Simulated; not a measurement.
# Bands by layer and vacuum level of the (110) face of hcp Mg (16-atom slab), part 2 of 2

Aim: the bands that angle-resolved photoemission would see on the (110) face of hcp Mg (16-atom slab), and the vacuum level.

DFT, PBE, plane-wave PAW, default files, scalar-relativistic (the session's first sound run).

So far: The structure; Bands by layer.

**2. Bands by layer (continued)**

This run's widths, added to any smearing of the DOS itself: Gaussian 0.35 eV, Lorentzian 0.1 eV plus 0.05 an eV of depth. The intensity by binding energy, zero at the Fermi level; values in % of the maximum within 13 eV:

| binding energy (eV) | 21.2 eV | 150 eV | 400 eV | 1486.7 eV | 5950 eV |
| --- | --- | --- | --- | --- | --- |
| -1.0 | 1.95 | 2.03 | 1.89 | 1.78 | 1.75 |
| -0.5 | 4.02 | 4.27 | 3.83 | 3.49 | 3.36 |
| 0.0 | 40.5 | 44.9 | 37.5 | 31.8 | 29.9 |
| 0.5 | 80.1 | 88.2 | 74.6 | 64.0 | 60.3 |
| 1.0 | 92.6 | 98.2 | 88.5 | 80.8 | 78.1 |
| 1.5 | 88.4 | 90.8 | 86.7 | 83.4 | 82.2 |
| 2.0 | 99.7 | 99.9 | 99.6 | 99.3 | 99.1 |
| 2.5 | 95.4 | 94.2 | 96.1 | 97.3 | 97.7 |
| 3.0 | 86.3 | 84.2 | 87.5 | 89.7 | 90.4 |
| 3.5 | 86.3 | 83.6 | 87.7 | 90.6 | 91.6 |
| 4.0 | 77.6 | 74.7 | 79.2 | 82.3 | 83.3 |
| 4.5 | 67.0 | 64.0 | 68.4 | 71.5 | 72.5 |
| 5.0 | 60.3 | 57.4 | 61.7 | 64.6 | 65.5 |
| 5.5 | 47.3 | 44.7 | 48.4 | 51.0 | 51.8 |
| 6.0 | 36.0 | 33.8 | 36.9 | 39.0 | 39.7 |
| 6.5 | 20.1 | 18.7 | 20.6 | 21.9 | 22.3 |
| 7.0 | 6.99 | 6.52 | 7.16 | 7.58 | 7.71 |
| 7.5 | 2.82 | 2.67 | 2.89 | 3.03 | 3.08 |
| 8.0 | 1.71 | 1.63 | 1.75 | 1.83 | 1.85 |
| 8.5 | 1.20 | 1.15 | 1.22 | 1.28 | 1.29 |

Maxima picked by a test of local sharpness, so broad peaks and shoulders can be missing; peaks within 0.45 eV of a curve's cut are left out. Valence peaks, by row:

| photon energy (eV) | binding energy (eV) | height (% of the maximum within 13 eV) | main shell | its share (%) |
| --- | --- | --- | --- | --- |
| 21.2 | 3.4 | 86.7 | Mg 3s | 97.2 |
| 21.2 | 2.05 | 100 | Mg 3s | 91.58 |
| 21.2 | 1 | 92.7 | Mg 3s | 76.31 |
| 150 | 3.35 | 84.17 | Mg 3s | 95.85 |
| 150 | 2 | 100 | Mg 3s | 87.79 |
| 150 | 0.95 | 98.62 | Mg 3s | 67.93 |
| 400 | 3.4 | 88.13 | Mg 3s | 97.97 |
| 400 | 2.05 | 100 | Mg 3s | 93.78 |
| 400 | 1.05 | 88.75 | Mg 3s | 82.47 |
| 1487 | 4.6 | 71.73 | Mg 3s | 99.77 |
| 1487 | 3.4 | 90.92 | Mg 3s | 99.37 |
| 1487 | 2.15 | 100 | Mg 3s | 98.18 |
| 5950 | 4.6 | 72.74 | Mg 3s | 99.94 |
| 5950 | 3.4 | 91.82 | Mg 3s | 99.83 |
| 5950 | 2.15 | 100 | Mg 3s | 99.5 |

The planar mean, electrostatic potential oscillates, so the rows of the table below give means over windows of 1.56 Å about each position, cut where the curve ends. Its maxima inside the range that stand out by 2 % of the span (Å: eV): 8.8: -2.73, 10.4: -1.50, 12.1: -2.02, 13.6: -1.87, 15.2: -2.02, 16.9: -1.50, 18.4: -2.73. Its minima: 8.1: -6.47, 9.5: -6.54, 11.2: -6.47, 12.8: -6.50, 14.5: -6.50, 16.0: -6.47, 17.7: -6.54, 19.1: -6.47.

From the Fermi level. Table of planar mean, electrostatic potential by z; means over each step:

z (Å), planar mean, electrostatic potential (eV) and a bar from the least value:
```
     0.78       3.47 ##############################
     2.34       3.47 ##############################
     3.90       3.47 ##############################
     5.46       3.36 ##############################
     7.02       0.90 #####################
     8.58      -4.65 
    10.14      -3.76 ###
    11.70      -4.16 ##
    13.26      -4.10 ##
    14.82      -4.19 ##
    16.38      -3.89 ###
    17.94      -4.51 #
    19.50      -2.88 #######
    21.06       2.98 ############################
    22.62       3.45 ##############################
    24.18       3.47 ##############################
    25.74       3.47 ##############################
```

Shapes are the site's partial DOS without matrix elements, which overweights lines from ligand s bands. Intensity, Mg L2,3 against emission energy less the core level's binding energy, zero at the Fermi level; read off at these points:

```csv
emission energy less the core level's binding energy (eV),"intensity, Mg L2,3 (% of the unpolarised maximum)"
-8.50,0.889
-8.00,1.30
-7.50,2.31
-7.00,6.98
-6.50,21.6
-6.00,39.2
-5.50,51.8
-5.00,65.6
-4.50,72.3
-4.00,82.9
-3.50,91.4
-3.00,90.5
-2.50,97.6
-2.17,100.0
-2.00,98.4
-1.50,82.0
-1.00,76.5
-0.50,59.3
0.00,28.2
0.50,1.73
1.00,0.740
```

Shapes are the site's partial DOS without matrix elements, which overweights lines from ligand s bands. Emission peaks, by row:

| line | energy (eV) | height (%) |
| --- | --- | --- |
| Mg L2,3 | -3.45 | 91.56 |
| Mg L2,3 | -2.2 | 100 |

The broadened DOS, unweighted empty DOS by E, zero at the Fermi level; read off at these points:

E (eV), broadened DOS, unweighted empty DOS (states/eV/cell) and a bar:
```
    -0.93        0.0 
    -0.82        0.0 
    -0.72        0.0 
    -0.62        0.0 
    -0.53        0.1 
    -0.42        0.2 #
    -0.33        0.5 #
    -0.23        1.1 ###
    -0.12        2.1 ######
    -0.03        3.4 ##########
     0.07        4.8 ##############
     0.17        6.1 ##################
     0.28        7.2 #####################
     0.38        8.0 ########################
     0.47        8.5 #########################
     0.57        8.8 ##########################
     0.68        8.9 ##########################
     0.78        8.7 ##########################
     0.88        8.5 #########################
     1.07        8.0 ########################
     1.18        7.9 ########################
     1.27        8.1 ########################
     1.38        8.4 #########################
     1.48        8.7 ##########################
     1.57        9.0 ###########################
     1.68        9.2 ###########################
     1.77        9.4 ############################
     1.88        9.7 #############################
     1.98        9.9 #############################
     2.08       10.0 ##############################
     2.17        9.9 #############################
     2.27        9.7 #############################
     2.38        9.5 ############################
     2.48        9.4 ############################
     2.58        9.5 ############################
     2.67        9.7 #############################
     2.77        9.9 #############################
     2.88       10.1 ##############################
```

The spectra weight each projected shell by its atomic cross section (Dirac–Hartree–Slater) and angular factor, for unpolarised light with the analyser at 54.7° from the beam. Broadening, on top of any smearing of the DOS itself: a Gaussian of 0.35 eV and a Lorentzian of 0.1 eV plus 0.05 times the binding energy (full widths), Fermi edge at 20 K. Each atom is damped by exp[−depth/(λ cos θ)], θ = 0° from the normal, λ from the universal curve. Curves are cut 10 eV under the photon energy, above any shell that the free atom's threshold puts out of reach, or at the lower edge of the window: 8.6 eV at 21.2 eV, 8.6 eV at 150 eV, 8.6 eV at 400 eV, 8.6 eV at 1486.7 eV and 8.6 eV at 5950 eV. A star in tables and legends marks shells that hold the states left over by the projection (25.9 % of the filled ones), a stand-in for orbitals that the files don't project on. Dipole terms alone, which is rough above 3 keV; no background, satellites or final-state effects.

Share of each shell in the spectrum's area (%), by photon energy:

```
 shell  21.2 eV  150 eV  400 eV  1486.7 eV  5950 eV
 Mg 3s     90.1    86.2    92.6       97.6     99.3
Mg 3p*      9.9    13.8     7.4        2.4      0.7
```

Regions along c: top from 16.8 to 23.1 Å, middle from 11.3 to 15.9 Å.

States with weight above 0.08 nearest the zero at X of the zone, within the window kept, -6.7 to 3.3 eV (levels that the program groups as degenerate share a row):

```csv
E (eV),"weight, total","weight, top","weight, middle"
-1.19,2.00,0.57,0.45
-0.94,2.00,0.23,1.20
-0.43,2.00,0.60,0.36
-0.29,2.00,0.21,1.27
0.09,2.00,0.66,0.59
0.35,2.00,0.58,0.38
0.65,2.00,0.68,0.56
1.25,2.00,0.68,0.58
1.66,2.00,0.60,0.64
1.71,2.00,0.62,0.55
```

States with weight above 0.08 nearest the zero at Γ of the zone, within the window kept, -6.7 to 3.3 eV (levels that the program groups as degenerate share a row):

```csv
E (eV),"weight, total","weight, top","weight, middle"
-0.99,1.00,0.30,0.17
-0.67,1.00,0.33,0.23
-0.49,1.00,0.33,0.31
-0.36,1.00,0.25,0.33
-0.18,1.00,0.33,0.32
0.24,1.00,0.24,0.45
0.37,1.00,0.30,0.28
0.85,1.00,0.28,0.35
0.93,1.00,0.34,0.25
1.00,1.00,0.25,0.39
```

States with weight above 0.08 nearest the zero at Y of the zone, within the window kept, -6.7 to 3.3 eV (levels that the program groups as degenerate share a row):

```
E (eV)  weight, total  weight, top  weight, middle
 -1.31           2.00         0.57            0.48
 -0.40           2.00         0.24            1.19
  0.04           2.00         0.21            1.29
  0.12           2.00         0.61            0.36
  0.19           2.00         0.67            0.48
  0.61           2.00         0.60            0.38
  0.92           2.00         0.65            0.63
  1.59           2.00         0.68            0.56
  1.81           2.00         0.74            0.38
  2.09           2.00         0.49            0.78
```

States with weight above 0.08 nearest the zero at S of the zone, within the window kept, -6.7 to 3.3 eV (levels that the program groups as degenerate share a row):

| E (eV) | weight, total | weight, top | weight, middle |
| --- | --- | --- | --- |
| -4.14 | 4.00 | 0.48 | 2.38 |
| -3.58 | 4.00 | 1.18 | 0.76 |
| -2.71 | 4.00 | 1.25 | 1.35 |
| -1.43 | 4.00 | 1.06 | 1.46 |
| 0.01 | 4.00 | 1.20 | 0.87 |
| 1.58 | 4.00 | 1.27 | 1.17 |
| 3.17 | 4.00 | 1.33 | 0.94 |

The largest force component on a free atom is 0.040 eV/Å, a little over the usual target of 0.03 eV/Å. At the Fermi level the DOS is 7.11 states/eV a cell.

**3. With RPBE**

This step: DFT, RPBE, plane-wave PAW, default files, scalar-relativistic.

The run is repeated with RPBE on the same cell, to see how much the levels hang on the functional.

input.yaml reads:

```yaml
crystal:
  lattice:
    - [5.2103, 0.0, 0.0]
    - [0.0, 5.5586706568, 0.0]
    - [0.0, 0.0, 27.2325500001]
  atoms:
    - { symbol: Mg, position: [0.75, 0.3427659644, 0.7026072263] }
    - { symbol: Mg, position: [0.25, 0.6572340356, 0.7026072263] }
    - { symbol: Mg, position: [0.75, 0.837754882, 0.6489017132] }
    - { symbol: Mg, position: [0.25, 0.162245118, 0.6489017132] }
    - { symbol: Mg, position: [0.75, 0.3349790392, 0.5875885305] }
    - { symbol: Mg, position: [0.25, 0.6650209608, 0.5875885305] }
    - { symbol: Mg, position: [0.75, 0.833333333, 0.529461986] }
    - { symbol: Mg, position: [0.25, 0.166666667, 0.529461986] }
    - { symbol: Mg, position: [0.75, 0.333333333, 0.470538014] }
    - { symbol: Mg, position: [0.25, 0.666666667, 0.470538014] }
    - { symbol: Mg, position: [0.75, 0.8349790392, 0.4124114695] }
    - { symbol: Mg, position: [0.25, 0.1650209608, 0.4124114695] }
    - { symbol: Mg, position: [0.75, 0.337754882, 0.3510982868] }
    - { symbol: Mg, position: [0.25, 0.662245118, 0.3510982868] }
    - { symbol: Mg, position: [0.75, 0.8427659644, 0.2973927737] }
    - { symbol: Mg, position: [0.25, 0.1572340356, 0.2973927737] }
kpoints:
  mp_grid: { grid: [8, 8, 1] }
scf:
  occupations: { method: fermi_dirac, width: 0.05 }
  n_extra_bands: 22
hamiltonian:
  xc: rpbe
  pseudopotentials: { kind: paw }
output:
  forces: true
  write_potential: true
  volumetric_format: []
  eigenstates:
    kpoints:
      - [0.5, 0.0, 0.0]
      - [0.45, 0.0, 0.0]
      - [0.4, 0.0, 0.0]
      - [0.35, 0.0, 0.0]
      - [0.3, 0.0, 0.0]
      - [0.25, 0.0, 0.0]
      # [... 28 more points ...]
      - [0.5, 0.125, 0.0]
      - [0.5, 0.0625, 0.0]
    e_range: [-8.0, 4.0]
    unfold:
      supercell_matrix: [[1, 0, 0], [0, 1, 0], [0, 0, 1]]
      layers:
        axis: 3
        edges: [0.15051, 0.381754, 0.415637, 0.584363, 0.618244, 0.849489]
```

Started as:

```sh
$ dft run input.yaml --threads 8 --pin off --max-ram 20480MiB --backend cpu --events-out ev --progress --plain --runs-dir out
```

Numbers of over 12 decimals in the logs are rounded to 6 here.

Log:

```text
[...]
Crystal: 16 atoms, lattice volume = 788.718 Å³
Basis set: ecut = 420 eV, 15449 PW (Γ), exchange–correlation on 72×80×384 points (8 copies of the dense FFT grid, shifted against one another)
Bands: 102, of which v1, the nominal top of the filled ones, is band 80 counted from 1 (79 counted from 0)
Symmetry: 8 space group operations
[...]
k-points: 25 of 64
[...]
SCF iter   1: F=—  HF=-30823.541696 eV  |F-HF|=—  |Δ(HF+E_count)|=         —  Δρ=1.82e-3  dr2=1.82e-2  ethr=1.77e-3  ⟨swp⟩=12.7  Hψ=13289  notcnv=0  defer=104
[...]
SCF iter   6: F=-30823.537752 eV  HF=-30823.537752 eV  |F-HF|=4.62e-8  |Δ(HF+E_count)|=   1.32e-6  Δρ=1.82e-6  dr2=6.55e-8  ethr=6.25e-11  ⟨swp⟩=23.6  Hψ=19882  notcnv=0
SCF 1 converged in 6 iterations: F = -30823.537752 eV  dr2 = 6.55e-8
[...]
NSCF: frozen V_eff on 36 k-points
WARN: The input density's exchange-correlation potential varies sharply where the density is thin. Do not read a vacuum level from v_tot or v_xc, or from such a field of the output density. On a cell that repeats whose density bears no net charge and no dipole along the vacuum's axis use v_es (v_loc + v_h of the components); under efield.dipole_correction with no amplitude use v_es + v_field, which holds any external [...]
SCF converged after 6 iterations
Free energy (F): -30823.537752 eV
[...]
Internal energy: -30823.482197 eV  (E = F + TS)
E sigma→0 (E₀):  -30823.509974 eV
Entropy (-TS):   -0.055555 eV (-3.472 meV/atom)
Fermi energy:    0.931407 eV
[...]
--- Forces (eV/Å), atoms counted from 1 ---
  atom   1  Mg    -0.00000000    -0.03385986     0.07926197
  atom   2  Mg    -0.00000000     0.03385986     0.07926197
  atom   3  Mg     0.00000000     0.03191689     0.00610429
  atom   4  Mg    -0.00000000    -0.03191689     0.00610429
  atom   5  Mg    -0.00000000     0.00340186     0.04447359
  atom   6  Mg     0.00000000    -0.00340186     0.04447359
  atom   7  Mg    -0.00000000     0.03592014     0.00389170
  atom   8  Mg     0.00000000    -0.03592014     0.00389170
  atom   9  Mg    -0.00000000     0.03592014    -0.00389170
  atom  10  Mg     0.00000000    -0.03592014    -0.00389170
  atom  11  Mg     0.00000000     0.00340186    -0.04447359
  atom  12  Mg     0.00000000    -0.00340186    -0.04447359
  atom  13  Mg     0.00000000     0.03191689    -0.00610429
  atom  14  Mg    -0.00000000    -0.03191689    -0.00610429
  atom  15  Mg     0.00000000    -0.03385986    -0.07926197
  atom  16  Mg     0.00000000     0.03385986    -0.07926197
  max |Σ_I F_I| component: 1.39e-17 eV/Å
--- Band table (eV; the first three rows and the last of 25) ---
  k-point 0: bands = [... 76 lower, -0.0815, 0.2788, 0.4268, 0.5903, 0.7271, 1.1917, 1.2839, 1.7761, ... 18 higher]
  k-point 1: bands = [... 76 lower, 0.1767, 0.5219, 0.5390, 0.6980, 0.7958, 1.4265, 1.5461, 1.5799, ... 18 higher]
  k-point 2: bands = [... 76 lower, 0.1960, 0.7148, 1.0010, 1.2308, 1.3545, 1.5030, 1.7196, 1.9092, ... 18 higher]
  k-point 24: bands = [... 76 lower, -0.4990, -0.4990, -0.4990, -0.4990, 0.9399, 0.9399, 0.9399, 0.9399, ... 18 higher]
```

Elapsed: 43 s, on 8 threads of Arm Neoverse V2, shared host; peak memory 3.5 GiB; 5.6 min of CPU time.

This step gave:

```yaml
free_energy: -30823.5378 eV
energy_at_zero_smearing: -30823.5100 eV
smearing_term_ts: 0.05555 eV
fermi_energy: 0.9314 eV
work_function_upper_face: 3.393 eV
work_function_lower_face: 3.393 eV
```

A(k,E), total over k along the path and E. Zero: Fermi level.

Ten even steps from '0' (0.0 eV⁻¹) to '9' (9.9 eV⁻¹), each cell a mean:
```
6777465656666343456632366113643561166
2124665666666755521035431320001433312
1222457765346766455655943332013377721
7775565432232355655455132014642344167
3235576423434455433454001331012102623
6644433555335655785733643331013336776
5665521232352444579642132004641131165
6554224346536334433333201432023301326
5543464343676643321344463232023356455
2234533445543222123345413103631322442
0022234455321211100001331551014233200
2100112332233220111112366313432565332
0122011100001101112211003354344310000
0112331000000222210000023554645432100
3111101111111121113333310136663102233
1233100000000002220001233333133333211
3310111111011111123333233300001333223
2111100000100001123333200000000001222
0011111111111111110000000000000000000
0000011111111110000000000000000000000
0000000000000000000000000000000000000
0000000000000000000000000000000000000
```
Columns: k along the path (Å⁻¹) from 0 to 2.34 (not evenly spaced); rows upwards: E (eV) from -7.7 to 3.28.

Peaks of A(k,E) at the labelled points: for each region the eleven nearest the zero at most, each over 6 % of that point's highest, and the highest may be left out; weight and spread sum the levels within three half widths or 0.3 eV, so near peaks share levels. Peaks of the spectral function, the first 40 of 120 rows:

```csv
point,weight on,E (eV),A (1/eV),weight near the peak,rms spread of levels (eV)
X,total,-2.62,8.08,2,0
X,total,-1.18,9.122,4,0.114
X,total,-0.96,9.293,4,0.114
X,total,-0.44,9.9,4,0.092
X,total,-0.26,9.989,4,0.092
X,total,0.08,9.422,4,0.144
X,total,0.38,9.506,6,0.226
X,total,0.64,9.155,4,0.134
X,total,1.3,8.826,2,0
X,total,1.68,14.95,4,0.026
X,total,2.8,8.612,2,0
X,top,-2.62,2.071,0.513,0
X,top,-1.18,2.444,0.803,0.103
X,top,-0.96,1.292,0.803,0.103
X,top,-0.44,2.647,0.797,0.08
X,top,-0.28,1.445,0.797,0.08
X,top,0.08,2.992,1.243,0.143
X,top,0.38,2.786,1.925,0.232
X,top,0.64,3.059,1.261,0.133
X,top,1.3,2.98,0.685,0
X,top,1.68,4.573,1.228,0.025
X,top,2.8,2.038,0.464,0
X,middle,-2.62,3.077,0.763,0
X,middle,-1.18,2.434,1.65,0.102
X,middle,-0.96,5.108,1.65,0.102
X,middle,-0.26,5.568,1.648,0.076
X,middle,0.08,2.816,0.961,0.141
X,middle,0.38,2.003,1.514,0.24
X,middle,0.64,2.506,0.933,0.131
X,middle,1.3,2.514,0.565,0
X,middle,1.68,4.428,1.174,0.025
X,middle,2.8,3.51,0.844,0
X,middle,3.16,2.42,0.93,0.083
Γ,total,-1.96,8.155,2,0.017
Γ,total,-1.42,9.955,3,0.059
Γ,total,-1.04,12.06,3,0.022
Γ,total,-0.64,6.061,3,0.127
Γ,total,-0.5,6.436,4,0.169
Γ,total,-0.34,6.47,3,0.123
Γ,total,-0.22,5.943,3,0.123
```

The planar mean, electrostatic potential oscillates, so the rows of the table below give means over windows of 1.56 Å about each position, cut where the curve ends. Its maxima inside the range that stand out by 2 % of the span (Å: eV): 8.8: -2.81, 10.4: -1.60, 12.1: -2.11, 13.6: -1.97, 15.2: -2.11, 16.9: -1.60, 18.4: -2.81. Its minima: 8.1: -6.53, 9.5: -6.60, 11.2: -6.53, 12.8: -6.56, 14.5: -6.56, 16.0: -6.53, 17.7: -6.60, 19.1: -6.53.

From the Fermi level. Table of planar mean, electrostatic potential by z; means over each step:

z (Å), planar mean, electrostatic potential (eV) and a bar from the least value:
```
     0.78       3.39 ##############################
     2.34       3.39 ##############################
     3.90       3.39 ##############################
     5.46       3.28 ##############################
     7.02       0.83 #####################
     8.58      -4.71 
    10.14      -3.83 ###
    11.70      -4.23 ##
    13.26      -4.18 ##
    14.82      -4.26 ##
    16.38      -3.96 ###
    17.94      -4.57 
    19.50      -2.95 #######
    21.06       2.90 ############################
    22.62       3.37 ##############################
    24.18       3.39 ##############################
    25.74       3.39 ##############################
```

Levels are drawn here with a half width of 0.08 eV, so heights of A(k,E) don't compare between steps with other widths.

The two runs compared:

```csv
quantity,this run,base run,difference
"work function, upper face (eV)",3.3925,3.4692,-0.0767
"work function, lower face (eV)",3.3925,3.4692,-0.0767
```

One result that differs is the work function, upper face, 3.39 eV against 3.47 eV.

**4. Results**

```
work function : 3.47 eV
```

In words: The Fermi level of the (110) face of hcp Mg (16-atom slab) lies 3.47 eV below the vacuum. No level with weight over 0.3 between −3.0 and 3.0 eV at the labelled points has over 36 % of its weight in the top region and under 6 % in the middle, the test used here for a surface state; levels near these limits can still be surface states of a thicker slab. With RPBE, the work function moves from 3.47 to 3.39 eV. The slab's own atoms span 11.0 Å, so bulk bands appear as a few quantum-well levels, and states of the two faces can mix.

[Logs are printed without paths, hosts, clocks, repeated set-up lines and the standing remarks that a program may print on its own settings, such as how far it seeks lower states.]

[Hosts, paths, dates, database ids (printed as entryN), source tags and the programs' standing remarks are cut or masked in the printed files.]

[Maps of the electrostatic potential energy from the program leave out the sawtooth potential of an applied field or a dipole correction, so their vacuum need not be flat; work functions include it.]
